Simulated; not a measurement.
# Calculated records

```
! title: CaNi5 (P6/mmm) as a reference phase
! method: plane-wave PAW DFT, r2SCAN; relaxation of a reference phase for chemical potentials; PAW set soft_1
! program: unnamed code
! settings: cutoff 500 eV, 9×9×10 k-mesh, smearing width 0.05 eV, PAW set soft 1, starting moments 0 1.5 1.5 1.5 1.5 1.5 μB
! cost: 1 run, 2.6 min in all on 4 threads of Arm Neoverse V1, shared host (the runs of this entry)
! notes: The run is spin-polarised, with a total moment of 2.62 μB a cell (absolute 3.54).
! formation energy from Ca (fcc) and Ni (fcc): -0.079 eV/atom
! volume per atom, start and end: 13.36 and 13.40 Å³
! cell vectors at the end, lengths: 4.885, 4.885, 3.890 Å
! total moment per atom: 0.44 μB
CELL_PARAMETERS angstrom
4.88549 0.00000 0.00000
-2.44274 4.23096 0.00000
0.00000 0.00000 3.88963
ATOMIC_POSITIONS crystal
Ca 0.00000 0.00000 0.00000
Ni 0.50000 0.00000 0.50000
Ni 0.50000 0.50000 0.50000
Ni 0.00000 0.50000 0.50000
Ni 0.33333 0.66667 0.00000
Ni 0.66667 0.33333 0.00000
```

[Logs are printed without paths, hosts, clocks, repeated set-up lines and the standing remarks that a program may print on its own settings, such as how far it seeks lower states.]

[Hosts, paths, dates, database ids (printed as entryN), source tags and the programs' standing remarks are cut or masked in the printed files.]
